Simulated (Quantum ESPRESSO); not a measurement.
# Monolayer SrPb2N2: surface electronic structure, part 9 of 10

How far below the vacuum do the levels of monolayer SrPb2N2 lie, and where along the normal do they sit?

Quantum ESPRESSO 7.5; DFT, PBEsol, plane waves, ultrasoft GBRV pseudopotentials, scalar-relativistic (the session's first sound run).

So far. Step 2 (The crystal that the slab is cut from): At this level the gap is 0.32 eV on the k-mesh of the self-consistent run, which can miss the band edges. Step 10 (With spin–orbit coupling): On this path the gap is indirect, 1.55 eV, with the valence top between K and Γ and the conduction bottom at Γ. The least direct gap is 1.58 eV.

**12. Constant-energy maps**

The bands are solved at chosen points on the fixed potential, and their plane-wave coefficients give each state's share by layer.

The input, bands.in:

```
&control
  calculation = 'bands'
  prefix = 'pes'
  outdir = './tmp'
  pseudo_dir = './pp'
  verbosity = 'high'
/
&system
  ibrav = 0
  nat = 5
  ntyp = 3
  ecutwfc = 40.0
  ecutrho = 200.0
  occupations = 'smearing'
  nbnd = 32
  smearing = 'fd'
  degauss = 0.00147
/
&electrons
  conv_thr = 3e-08
  mixing_beta = 0.3
  electron_maxstep = 120
  mixing_mode = 'local-TF'
  diago_full_acc = .true.
/
ATOMIC_SPECIES
Pb 207.2000 pb_pbesol_v1.uspp.F.UPF
N 14.0070 n_pbesol_v1.2.uspp.F.UPF
Sr 87.6200 sr_pbesol_v1.uspp.F.UPF
CELL_PARAMETERS angstrom
 3.504228780 0.000000000 0.000000000
 -1.752114390 3.034751150 0.000000000
 0.000000000 0.000000000 20.807360460
ATOMIC_POSITIONS crystal
Pb 0.333333330 0.666666670 0.638475230
N 0.666666670 0.333333330 0.577171420
Sr 0.000000000 0.000000000 0.500000000
N 0.333333330 0.666666670 0.422828580
Pb 0.666666670 0.333333330 0.361524770
K_POINTS crystal
122
 0.29950950 -0.25639730 0.00000000 1
 0.36955860 -0.29142180 0.00000000 1
 0.43960760 -0.32644630 0.00000000 1
 -0.49034330 -0.36147090 0.00000000 1
 -0.42029430 -0.39649540 0.00000000 1
 -0.35024520 -0.43151990 0.00000000 1
 ! [... 114 more points ...]
 -0.07004900 0.03502450 0.00000000 1
 0.00000000 0.00000000 0.00000000 1
```

The run is started by

```
$ OMP_NUM_THREADS=1 mpirun -n 4 pw.x -nk 4 -in bands.in > bands.out
```

Log:

```text
[banner, memory and clock lines left out]
Program PWSCF v.7.5 starts

          URL

     Atomic positions and unit cell read from directory:
     ./tmp/pes.save/

     Message from routine setup:
     using ibrav=0 with symmetry is DISCOURAGED, use correct ibrav instead

     G-vector sticks info

     bravais-lattice index     =            0
     lattice parameter (alat)  =       6.6220  a.u.
     unit-cell volume          =    1493.2383 (a.u.)^3
     number of atoms/cell      =            5
     number of atomic types    =            3
     number of electrons       =        48.00
     number of Kohn-Sham states=           32
     kinetic-energy cutoff     =      40.0000  Ry
     charge density cutoff     =     200.0000  Ry
     Exchange-correlation= SLA  PW   PSX  PSC
                           (   1   4  10   8   0   0   0)

     celldm(1)=   6.622033  celldm(2)=   0.000000  celldm(3)=   0.000000
     celldm(4)=   0.000000  celldm(5)=   0.000000  celldm(6)=   0.000000

     crystal axes: (cart. coord. in units of alat)
               a(1) = (   1.000000   0.000000   0.000000 )
               a(2) = (  -0.500000   0.866025   0.000000 )
               a(3) = (   0.000000   0.000000   5.937786 )

     reciprocal axes: (cart. coord. in units 2 pi/alat)
               b(1) = (  1.000000  0.577350 -0.000000 )
               b(2) = (  0.000000  1.154701  0.000000 )
               b(3) = (  0.000000 -0.000000  0.168413 )

     PseudoPot. # 1 for Pb read from file:
     ./pp/pb_pbesol_v1.uspp.F.UPF
     Pseudo is Ultrasoft + core correction, Zval = 14.0
     Generated by new atomic code, or converted to UPF format
     Using radial grid of  899 points,  6 beta functions with:
                l(1) =   0
                l(2) =   0
                l(3) =   1
                l(4) =   1
                l(5) =   2
                l(6) =   2
     Q(r) pseudized with  6 coefficients,  rinner =    1.000   1.000   1.000
                                                       1.000   1.000

     PseudoPot. # 2 for N  read from file:
     ./pp/n_pbesol_v1.2.uspp.F.UPF
     Pseudo is Ultrasoft + core correction, Zval =  5.0
     Generated by new atomic code, or converted to UPF format
     Using radial grid of  729 points,  4 beta functions with:
                l(1) =   0
                l(2) =   0
                l(3) =   1
                l(4) =   1
     Q(r) pseudized with  8 coefficients,  rinner =    0.900   0.900   0.900

     PseudoPot. # 3 for Sr read from file:
     ./pp/sr_pbesol_v1.uspp.F.UPF
     Pseudo is Ultrasoft + core correction, Zval = 10.0
     Generated by new atomic code, or converted to UPF format
     Using radial grid of  883 points,  6 beta functions with:
                l(1) =   0
                l(2) =   0
                l(3) =   1
                l(4) =   1
                l(5) =   2
                l(6) =   2
     Q(r) pseudized with  6 coefficients,  rinner =    1.400   1.400   1.400
                                                       1.400   1.400

     atomic species   valence    mass     pseudopotential
     Pb               14.00   207.20000     Pb( 1.00)
     N                 5.00    14.00700     N ( 1.00)
     Sr               10.00    87.62000     Sr( 1.00)

     12 Sym. Ops., with inversion, found

                                    s                        frac. trans.

      isym =  1     identity

 cryst.   s( 1) = (     1          0          0      )
                  (     0          1          0      )
                  (     0          0          1      )

 cart.    s( 1) = (  1.0000000 -0.0000000  0.0000000 )
                  (  0.0000000  1.0000000  0.0000000 )
                  (  0.0000000  0.0000000  1.0000000 )

      isym =  2     180 deg rotation - cart. axis [1,0,0]

 cryst.   s( 2) = (     1          0          0      )
                  (    -1         -1          0      )
                  (     0          0         -1      )

 cart.    s( 2) = (  1.0000000 -0.0000000  0.0000000 )
                  (  0.0000000 -1.0000000  0.0000000 )
                  (  0.0000000  0.0000000 -1.0000000 )

      isym =  3     120 deg rotation - cryst. axis [0,0,1]

 cryst.   s( 3) = (     0          1          0      )
                  (    -1         -1          0      )
                  (     0          0          1      )

 cart.    s( 3) = ( -0.5000000 -0.8660254  0.0000000 )
                  (  0.8660254 -0.5000000  0.0000000 )
                  (  0.0000000  0.0000000  1.0000000 )

      isym =  4     120 deg rotation - cryst. axis [0,0,-1]

 cryst.   s( 4) = (    -1         -1          0      )
                  (     1          0          0      )
                  (     0          0          1      )

 cart.    s( 4) = ( -0.5000000  0.8660254  0.0000000 )
                  ( -0.8660254 -0.5000000  0.0000000 )
                  (  0.0000000  0.0000000  1.0000000 )

      isym =  5     180 deg rotation - cryst. axis [0,1,0]

 cryst.   s( 5) = (    -1         -1          0      )
[...]
cart.    s( 5) = ( -0.5000000 -0.8660254  0.0000000 )
[...]
isym =  6     180 deg rotation - cryst. axis [1,1,0]

 cryst.   s( 6) = (     0          1          0      )
[...]
cart.    s( 6) = ( -0.5000000  0.8660254  0.0000000 )
[...]
isym =  7     inversion

 cryst.   s( 7) = (    -1          0          0      )
[...]
cart.    s( 7) = ( -1.0000000  0.0000000  0.0000000 )
[...]
isym =  8     inv. 180 deg rotation - cart. axis [1,0,0]

 cryst.   s( 8) = (    -1          0          0      )
[...]
cart.    s( 8) = ( -1.0000000  0.0000000  0.0000000 )
[...]
isym =  9     inv. 120 deg rotation - cryst. axis [0,0,1]

 cryst.   s( 9) = (     0         -1          0      )
[...]
cart.    s( 9) = (  0.5000000  0.8660254  0.0000000 )
[...]
isym = 10     inv. 120 deg rotation - cryst. axis [0,0,-1]

 cryst.   s(10) = (     1          1          0      )
[...]
cart.    s(10) = (  0.5000000 -0.8660254  0.0000000 )
[...]
isym = 11     inv. 180 deg rotation - cryst. axis [0,1,0]

 cryst.   s(11) = (     1          1          0      )
                  (     0         -1          0      )
                  (     0          0          1      )

 cart.    s(11) = (  0.5000000  0.8660254  0.0000000 )
                  (  0.8660254 -0.5000000  0.0000000 )
                  (  0.0000000  0.0000000  1.0000000 )

      isym = 12     inv. 180 deg rotation - cryst. axis [1,1,0]

 cryst.   s(12) = (     0         -1          0      )
[...]
Starting wfcs are   39 randomized atomic wfcs

     Band Structure Calculation
     Davidson diagonalization with overlap

     Computing kpt #:     1  of    31 on this pool

     Computing kpt #:     2  of    31 on this pool

     Computing kpt #:     3  of    31 on this pool

     Computing kpt #:     4  of    31 on this pool

     Computing kpt #:     5  of    31 on this pool

     Computing kpt #:     6  of    31 on this pool

     Computing kpt #:     7  of    31 on this pool

     Computing kpt #:     8  of    31 on this pool

     Computing kpt #:     9  of    31 on this pool

     Computing kpt #:    10  of    31 on this pool

     Computing kpt #:    11  of    31 on this pool

     Computing kpt #:    12  of    31 on this pool

     Computing kpt #:    13  of    31 on this pool

     Computing kpt #:    14  of    31 on this pool

     Computing kpt #:    15  of    31 on this pool

     Computing kpt #:    16  of    31 on this pool

[...]
Computing kpt #:    24  of    31 on this pool

     Computing kpt #:    25  of    31 on this pool

     Computing kpt #:    26  of    31 on this pool

     Computing kpt #:    27  of    31 on this pool

     Computing kpt #:    28  of    31 on this pool

     Computing kpt #:    29  of    31 on this pool

     Computing kpt #:    30  of    31 on this pool

     Computing kpt #:    31  of    31 on this pool

     ethr =  6.25E-11,  avg # of iterations =101.0

     End of band structure calculation

          k = 0.2995-0.1231 0.0000 (  6377 PWs)   bands (ev):

   -31.1775 -14.3913 -14.2713 -14.0743 -13.9810 -13.9453 -13.8943 -13.8824
   -13.8691 -13.8425 -13.8344 -13.6793 -13.5456 -13.0779 -10.6537 -10.3665
    -5.0712  -4.9082  -0.8731  -0.1918   0.4857   0.8237   1.0682   1.5688
     4.7186   5.0853   5.6729   6.0477   6.5063   7.4363   7.6897   8.1639

          k = 0.3696-0.1231 0.0000 (  6364 PWs)   bands (ev):

   -31.1543 -14.4704 -14.3153 -14.0827 -14.0035 -13.9675 -13.8905 -13.8743
   -13.8551 -13.8241 -13.8043 -13.7177 -13.4422 -13.1438 -10.3831 -10.1384
    -5.0756  -4.9769  -1.0042  -0.5199   0.3360   0.5228   1.0247   1.5551
     4.5045   4.7020   5.6311   6.3633   6.5784   7.7264   8.0157   8.2288

          k = 0.4396-0.1231 0.0000 (  6367 PWs)   bands (ev):

   -31.1344 -14.5459 -14.3370 -14.0860 -14.0191 -13.9886 -13.9016 -13.8744
   -13.8402 -13.8090 -13.7813 -13.7188 -13.3530 -13.2246 -10.2042  -9.8383
    -5.1084  -5.0762  -1.0569  -0.7031   0.0765   0.2534   1.0323   1.4384
     4.2895   4.4683   5.6410   6.6059   7.0258   7.4820   7.7977   8.4532

          k =-0.4903-0.7005 0.0000 (  6380 PWs)   bands (ev):

   -31.1201 -14.5849 -14.3474 -14.0792 -14.0237 -13.9942 -13.9159 -13.8805
   -13.8236 -13.7999 -13.7789 -13.7199 -13.3226 -13.2832 -10.0560  -9.6008
    -5.2049  -5.0952  -1.1517  -0.7511  -0.1613   0.1241   0.9889   1.3157
     4.1666   4.4073   5.7141   6.7787   7.0341   7.3990   7.5767   8.6059

          k =-0.4203-0.7005 0.0000 (  6368 PWs)   bands (ev):

[...]
k =-0.3502-0.7005 0.0000 (  6362 PWs)   bands (ev):

[...]
k =-0.2802-0.7005 0.0000 (  6371 PWs)   bands (ev):

[...]
k =-0.2101 0.4542 0.0000 (  6383 PWs)   bands (ev):

[...]
k =-0.1401 0.4542 0.0000 (  6377 PWs)   bands (ev):

[...]
k =-0.0700 0.4542 0.0000 (  6365 PWs)   bands (ev):

[...]
k = 0.0000 0.4542 0.0000 (  6386 PWs)   bands (ev):

[...]
k = 0.2995-0.0531 0.0000 (  6365 PWs)   bands (ev):

[...]
k = 0.3696-0.0531 0.0000 (  6373 PWs)   bands (ev):

[...]
k = 0.4396-0.0531 0.0000 (  6383 PWs)   bands (ev):

[...]
k =-0.4903-0.6304 0.0000 (  6385 PWs)   bands (ev):

[...]
k =-0.4203-0.6304 0.0000 (  6354 PWs)   bands (ev):

[...]
k =-0.3502-0.6304 0.0000 (  6376 PWs)   bands (ev):

[...]
k =-0.2802-0.6304 0.0000 (  6379 PWs)   bands (ev):

[...]
k =-0.2101-0.6304 0.0000 (  6358 PWs)   bands (ev):

[...]
k =-0.1401-0.6304 0.0000 (  6375 PWs)   bands (ev):

[...]
k =-0.0700 0.5243 0.0000 (  6374 PWs)   bands (ev):

[...]
k = 0.0000 0.5243 0.0000 (  6372 PWs)   bands (ev):

[...]
k = 0.2995 0.0170 0.0000 (  6359 PWs)   bands (ev):

[...]
k = 0.3696 0.0170 0.0000 (  6387 PWs)   bands (ev):

[...]
k = 0.4396 0.0170 0.0000 (  6395 PWs)   bands (ev):

[...]
k =-0.4903-0.5604 0.0000 (  6387 PWs)   bands (ev):

[...]
k =-0.4203-0.5604 0.0000 (  6381 PWs)   bands (ev):

[...]
k =-0.3502-0.5604 0.0000 (  6366 PWs)   bands (ev):

[...]
k =-0.2802-0.5604 0.0000 (  6378 PWs)   bands (ev):

[...]
k =-0.2101-0.5604 0.0000 (  6361 PWs)   bands (ev):

[...]
k =-0.1401-0.5604 0.0000 (  6380 PWs)   bands (ev):

[...]
k = 0.0000-0.5604 0.0000 (  6356 PWs)   bands (ev):

[...]
k = 0.2995 0.0870 0.0000 (  6371 PWs)   bands (ev):

[...]
k = 0.3696 0.0870 0.0000 (  6373 PWs)   bands (ev):

[...]
k = 0.4396 0.0870 0.0000 (  6369 PWs)   bands (ev):

[...]
k = 0.0000-0.4903 0.0000 (  6374 PWs)   bands (ev):

[...]
k = 0.2995 0.1571 0.0000 (  6368 PWs)   bands (ev):

[...]
k = 0.3696 0.1571 0.0000 (  6364 PWs)   bands (ev):

[...]
k = 0.4396 0.1571 0.0000 (  6362 PWs)   bands (ev):

[...]
k = 0.0000-0.4203 0.0000 (  6364 PWs)   bands (ev):

[...]
k = 0.2995 0.2271 0.0000 (  6369 PWs)   bands (ev):

[...]
k = 0.3696 0.2271 0.0000 (  6369 PWs)   bands (ev):

[...]
k = 0.4396 0.2271 0.0000 (  6372 PWs)   bands (ev):

[...]
k =-0.4203-0.3502 0.0000 (  6374 PWs)   bands (ev):

[...]
k =-0.3502-0.3502 0.0000 (  6382 PWs)   bands (ev):

[...]
k =-0.2802-0.3502 0.0000 (  6379 PWs)   bands (ev):

[...]
k =-0.2101-0.3502 0.0000 (  6381 PWs)   bands (ev):

[...]
k =-0.1401-0.3502 0.0000 (  6371 PWs)   bands (ev):

[...]
k =-0.0700-0.3502 0.0000 (  6379 PWs)   bands (ev):

[...]
k = 0.0000-0.3502 0.0000 (  6370 PWs)   bands (ev):

[...]
k =-0.4396 0.2271 0.0000 (  6372 PWs)   bands (ev):

[...]
k = 0.2995 0.2972 0.0000 (  6373 PWs)   bands (ev):

[...]
k = 0.3696 0.2972 0.0000 (  6363 PWs)   bands (ev):

[...]
k = 0.4396 0.2972 0.0000 (  6378 PWs)   bands (ev):

[...]
-5.3303  -5.0863  -1.2133  -0.7671   0.1294   0.5244   0.7062   1.4565
     3.8273   4.0222   5.2340   6.9239   7.2591   8.2271   8.4494   9.0099

          k =-0.4903-0.2802 0.0000 (  6351 PWs)   bands (ev):

   -31.1217 -14.6786 -14.3534 -14.1410 -14.0406 -14.0312 -13.8953 -13.8731
   -13.7913 -13.7437 -13.7435 -13.7296 -13.2880 -13.1606 -10.2047  -9.5177
    -5.3752  -5.0844  -1.2652  -0.7068   0.1196   0.5275   0.6597   1.4716
     3.7206   4.0109   5.1689   7.0106   7.2771   8.3009   8.6128   9.1332

          k =-0.4203-0.2802 0.0000 (  6371 PWs)   bands (ev):

   -31.1267 -14.6444 -14.3471 -14.1297 -14.0354 -14.0201 -13.8943 -13.8726
   -13.8008 -13.7576 -13.7556 -13.7311 -13.3122 -13.1613 -10.2267  -9.6292
[... further rows ...]
```

It took 5.3 min on 4 MPI ranks of Arm Neoverse V1, shared host.

A(k, E = -0.30 eV), top over kx and ky. Zero: valence-band maximum; centre [0, 0, 0]; axes [1, 0, 0], [0, 1, 0].

Ten even steps from '_' (0.20 eV⁻¹) to '@' (2.18 eV⁻¹):
```
------..________..------..________..------
==--..__________..------..__________..--==
==::..__________..------..__________..::==
====::__________..------..__________::====
------::..______::======::______..::------
--==----::......----------......::----==--
==--------------==========--------------==
....::--------==--::::::--==--------::....
______..------==::..::..::==------..______
________::====::::--++--::::====::________
________..::==::::++@@++::::==::..________
________::====::::--++--::::====::________
______..------==::..::..::==------..______
....::--------==--::::::--==--------::....
==--------------==========--------------==
--==----::......----------......::----==--
------::..______::======::______..::------
====::__________..------..__________::====
==::..__________..------..__________..::==
==--..__________..------..__________..--==
------..________..------..________..------
```
Columns: kx (Å⁻¹) from -1.26 to 1.26; rows upwards: ky (Å⁻¹) from -1.26 to 1.26.

A(k, E = -0.80 eV), top over kx and ky. Zero: valence-band maximum; centre [0, 0, 0]; axes [1, 0, 0], [0, 1, 0].

Values in eV⁻¹, 12 rows by 16 columns, each cell a mean:
```
0.91 0.85 0.97 1.31 1.47 1.17 0.88 0.67 0.67 0.88 1.17 1.47 1.31 0.97 0.85 0.91
0.54 0.60 0.90 1.48 1.62 1.42 0.75 0.43 0.43 0.75 1.42 1.62 1.48 0.90 0.60 0.54
1.17 0.91 0.75 0.95 1.20 0.86 0.86 0.91 0.91 0.86 0.86 1.20 0.95 0.75 0.91 1.17
1.00 0.66 0.37 0.55 0.93 0.59 0.53 1.18 1.18 0.53 0.59 0.93 0.55 0.37 0.66 1.00
0.98 0.84 0.61 0.86 1.20 1.22 1.19 1.54 1.54 1.19 1.22 1.20 0.86 0.61 0.84 0.98
1.50 1.48 0.98 0.69 0.69 1.34 1.54 1.35 1.35 1.54 1.34 0.69 0.69 0.98 1.48 1.50
1.50 1.48 0.98 0.69 0.69 1.34 1.54 1.35 1.35 1.54 1.34 0.69 0.69 0.98 1.48 1.50
0.98 0.84 0.61 0.86 1.20 1.22 1.19 1.54 1.54 1.19 1.22 1.20 0.86 0.61 0.84 0.98
1.00 0.66 0.37 0.55 0.93 0.59 0.53 1.18 1.18 0.53 0.59 0.93 0.55 0.37 0.66 1.00
1.17 0.91 0.75 0.95 1.20 0.86 0.86 0.91 0.91 0.86 0.86 1.20 0.95 0.75 0.91 1.17
0.54 0.60 0.90 1.48 1.62 1.42 0.75 0.43 0.43 0.75 1.42 1.62 1.48 0.90 0.60 0.54
0.91 0.85 0.97 1.31 1.47 1.17 0.88 0.67 0.67 0.88 1.17 1.47 1.31 0.97 0.85 0.91
```
Columns: kx (Å⁻¹) from -1.26 to 1.26; rows upwards: ky (Å⁻¹) from -1.26 to 1.26.

In the map at -0.30 eV the intensity peaks 0.00 Å⁻¹ from the map's centre (the map runs past the first zone), and 54 % of the points pass 30 % of that peak; the grid step of 0.13 Å⁻¹ is coarse against sharp contours.

(Part 9 of 10 ends here.)

[Logs are printed without paths, hosts, clocks, repeated set-up lines and the standing remarks that a program may print on its own settings, such as how far it seeks lower states.]

[Hosts, paths, dates, database ids (printed as entryN), source tags and the programs' standing remarks are cut or masked in the printed files.]

[Maps of the electrostatic potential energy from the unnamed code leave out the sawtooth potential of an applied field or a dipole correction, so their vacuum need not be flat; work functions include it.]
